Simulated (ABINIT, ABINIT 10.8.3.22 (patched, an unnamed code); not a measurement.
# A GW run on BAs (F-43m) in ABINIT, with inputs changed

Aim: change inputs of a GW run on BAs (F-43m) and see what moves.

Main program and level: ABINIT 10.8.3.22 (patched build); LDA and many-body steps on it, plane waves.

Report form: the programs' logs are mostly left out.

### 1. Set-up

Symmetry: F-43m, No. 216, cubic system. The conventional cell has a = 4.777 Å, b = 4.777 Å, c = 4.777 Å, α = 90.00°, β = 90.00°, γ = 90.00°. Nearest to B lie 4 As at 2.07 Å. As has 4 B at 2.07 Å nearest. Farther neighbours are not listed.

As a file:

```cif
data_structure
_symmetry_space_group_name_H-M 'F-43m'
_symmetry_Int_Tables_number 216
_cell_length_a 4.7770
_cell_length_b 4.7770
_cell_length_c 4.7770
_cell_angle_alpha 90.000
_cell_angle_beta 90.000
_cell_angle_gamma 90.000
_cell_volume 109.01
loop_
_atom_site_label
_atom_site_type_symbol
_atom_site_symmetry_multiplicity
_atom_site_Wyckoff_symbol
_atom_site_fract_x
_atom_site_fract_y
_atom_site_fract_z
_atom_site_occupancy
B1 B 4 a 0.00000 0.00000 0.00000 1
As1 As 4 d 0.25000 0.25000 0.75000 1
```

The cell and positions come from the Crystallography Open Database and are kept as given unless a step says otherwise.

### 2. Screening, 4×4×4 mesh, 42 bands, screening to 141.5 eV

This step: ABINIT 10.8.3.22 (patched build); RPA screening on LDA, plane waves, norm-conserving pseudopotentials.

The RPA dielectric matrix is built and inverted for each q.

The input, run.abi:

```
acell 3*1.0 Angstrom
rprim 
  -0.000000000000 2.388500000000 2.388500000000
  2.388500000000 -0.000000000000 2.388500000000
  2.388500000000 2.388500000000 -0.000000000000
ntypat 2
znucl 5 33
natom 2
typat 1 2
xred 
  0.000000000000 0.000000000000 0.000000000000
  0.250000000000 0.250000000000 0.250000000000
pp_dirpath "pseudos"
pseudos "B.upf, As.upf"
ecut 34
ngkpt 4 4 4
nshiftk 1
shiftk 0 0 0
kptopt 1
chksymbreak 0
istwfk *1
occopt 1
irdwfk 1
optdriver 3
nband 42
ecuteps 5.2
inclvkb 2
awtr 1
symchi 1
indata_prefix "in"
outdata_prefix "out"
tmpdata_prefix "tmp"
```

On the command line:

```
$ abinit run.abi > log
```

Wall time 12 s (1 MPI rank of Arm Neoverse V1, shared host); peak memory 0.14 GiB.

This step gave:

```yaml
eps_infinity_with_local_fields_on_this_mesh_along_the_program_s_q_direction: 14.10
the_same_without_local_fields: 15.46
plasma_frequency: 30.18 eV
plane_waves_in_the_screening_matrix: 113
```

Local fields lower ε∞ by 9 %. On a Γ-centred mesh this coarse the value itself is usually too large, while a short band sum pulls it down.

### 3. Base

The self-energy is evaluated for the states that the input lists, and the levels follow from it, in one-shot runs by the linearised quasiparticle equation.

This step: G0W0 on LDA, plane waves, norm-conserving pseudopotentials.

run.abi, as its differences from that of step 2:

```diff
@@ -23,8 +23,17 @@
 irdwfk 1
-optdriver 3
+optdriver 4
 nband 42
+gwcalctyp 0
+ecutsigx 34
+symsigma 1
+nkptgw 2
+kptgw 
+  0.0000000000 0.0000000000 0.0000000000
+  0.5000000000 0.5000000000 0.0000000000
+bdgw 
+  7 12
+  8 11
 ecuteps 5.2
-inclvkb 2
-awtr 1
-symchi 1
+irdscr 1
+ppmodel 1
 indata_prefix "in"
```

On the command line:

```
$ abinit run.abi > log
```

Run time: 5.3 s. Hardware: 1 MPI rank; peak memory 0.15 GiB.

Numbers from this step:

| Item | Value |
| --- | --- |
| G0W0 gap on the points computed | 2.282 eV |
| starting gap on the mesh | 1.352 eV |
| k of the valence top | 0, 0, 0 |
| k of the conduction bottom | 0.5, 0.5, 0 |
| Z at the valence top | 0.806 |
| Z at the conduction bottom | 0.82 |
| least direct G0W0 gap on the computed points | 4.11 eV |

The gap on the mesh goes from 1.35 eV to 2.28 eV, a correction of +0.93 eV.

### 4. Contour deformation on a plasmon-pole file

run.abi, as its differences from that of step 3:

```diff
@@ -25,3 +25,3 @@
 nband 42
-gwcalctyp 0
+gwcalctyp 2
 ecutsigx 34
@@ -37,3 +37,2 @@
 irdscr 1
-ppmodel 1
 indata_prefix "in"
```

On the command line:

```
$ abinit run.abi > log
```

It took 2.3 s on 1 MPI rank; peak memory 0.14 GiB.

The run stopped with an error after 2.3 s.

The fault put into this input: contour deformation on a plasmon-pole file.

### 5. The runs together

Times are wall times on 1 MPI rank of Arm Neoverse V1, shared host, good to a factor of about two. A run's time includes the screening step that it read.

```csv
run,mesh,bands,screening cutoff (eV),DFT gap (eV),gap on the mesh (eV),direct (eV),ε∞ used,time
base,4×4×4,42,141.5,1.352,2.282,4.110,14.10,18 s
```

### 6. Results

- base: 2.282 eV
- known limits: not at the basis limit; exchange with frozen shells missing; no spin-orbit coupling; coarse k mesh

**Reading.** Bands and cutoff are finite, so the gap is not at the basis limit. The miss can reach some tenths of an eV and take either sign; the mesh is an error of its own. In the G0W0 run levels were corrected at 2 k points alone, so a gap called «on the mesh» is the least over those, and an edge elsewhere would be missed. A denser mesh or path gives a starting gap of 1.16 eV: the GW mesh misses a band edge, so its gaps are not the fundamental one. The 4×4×4 mesh is coarse for this cell, which bears on the long-range parts of exchange and screening. The norm-conserving file of at least one element keeps a d shell over frozen s and p shells of the same row. Exchange with those shells is missing from the self-energy, an error of 0.3 to 0.9 eV in cases checked, whose sign depends on which edge lies on those atoms. The many-body steps are scalar-relativistic: spin-orbit coupling is not in them.

[Paths, hosts, dates, memory and timing lines, banners, echoed tables and standing remarks are left out of the program output.]

[Logs are printed without paths, hosts, clocks, repeated set-up lines and the standing remarks that a program may print on its own settings, such as how far it seeks lower states.]

[Runs of the session that timed out or met a known fault of the program may be left out.]

[Hosts, paths, dates, database ids (printed as entryN), source tags and the programs' standing remarks are cut or masked in the printed files.]

[G0W0 gaps are taken among the corrected bands and points alone; a level outside them can change the order at an edge.]

[Where the unnamed code stands beside ABINIT at settings called matched, ABINIT's density can come from a denser mesh and the files from another edition; pairs whose starting gaps differed by over 0.03 eV were left out, so agreement reads better than it is.]
